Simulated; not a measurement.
# HfO2 (Fm-3m): free strain along [010] against strain, fitted and tested on a withheld row

System: HfO2 (Fm-3m), 2 O and 1 Hf in the cell. From the study “HfO2 (Fm-3m) under uniaxial strain along [001]”.

Method: DFT LDA, scalar-relativistic, plane waves, PAW; PAW set soft_1. Settings shared by all rows: cutoff 420 eV. Spin-orbit coupling is left out, which can matter for the heavy elements here. The PAW files were made for PBE; the program adapts parts of them to the functional of the run, but their partial waves stay those of PBE, an approximation that was not tested in this session. Only the zone centre was solved, so an instability at another wavevector cannot show here.

Stress is positive in compression; energies are extrapolated to zero smearing, and E0 is that at rest; the edges not held and the atoms are relaxed in each cell.

Results; the value marked ? is withheld:

| strain (%) | free strain along [010] (%) |
| --- | --- |
| -4 | 0.716 |
| -3 | 0.527 |
| -2 | 0.345 |
| -1 | 0.169 |
| 0 | 0.000 |
| 1 | ? |
| 2 | -0.316 |
| 3 | -0.464 |
| 4 | -0.604 |

**Question.** Choose a law, fit it, and give the withheld free strain along [010] (strain = 1 %).

**Law.** A free edge answers a strain in proportion at first, so a cubic holds the ratio and its change. In symbols, y = c0 + c1 x + c2 x² + c3 x³, both in %, with free strain along [010] in %.

**Fit.** Least squares on 8 rows gives c0 = 2.6986e-4, c1 = -0.16534, c2 = 0.0034834 and c3 = 2.1137e-5.

| strain (%) | computed | fit | computed − fit |
| --- | --- | --- | --- |
| -4 | 0.716 | 0.7160 | 0.0000 |
| -3 | 0.527 | 0.5271 | -0.0001 |
| -2 | 0.345 | 0.3447 | 0.0003 |
| -1 | 0.169 | 0.1691 | -0.0001 |
| 0 | 0.000 | 0.0003 | -0.0003 |
| 2 | -0.316 | -0.3163 | 0.0003 |
| 3 | -0.464 | -0.4638 | -0.0002 |
| 4 | -0.604 | -0.6040 | 0.0000 |

At zero strain the ratio is −c1 = 0.165, the Poisson ratio for this pair of directions.

**Prediction.** At strain = 1 % the law predicts -0.1616 %. The computed value is -0.162 %, within one unit of its last digit of the prediction. The row lies between fitted rows, so this is an interpolation. The miss is of the size of the rounding of the printed values.

Measured cost of this study's runs, whether or not they are used above (LDA, HfO2, 3 atoms, cutoff 420 eV), all on 8 threads of Arm Neoverse N1, shared host:

| run | k-mesh | runs | wall time |
| --- | --- | --- | --- |
| cell relaxation | 6×6×6 | 1 | 2.2 s |
| cell relaxation | 8×8×8 | 10 | 1.7 to 4.8 s each |
| DFPT phonons | 8×8×8 | 9 | 11 to 49 s each |

[Hosts, paths, dates, database ids (printed as entryN), source tags and the programs' standing remarks are cut or masked in the printed files.]
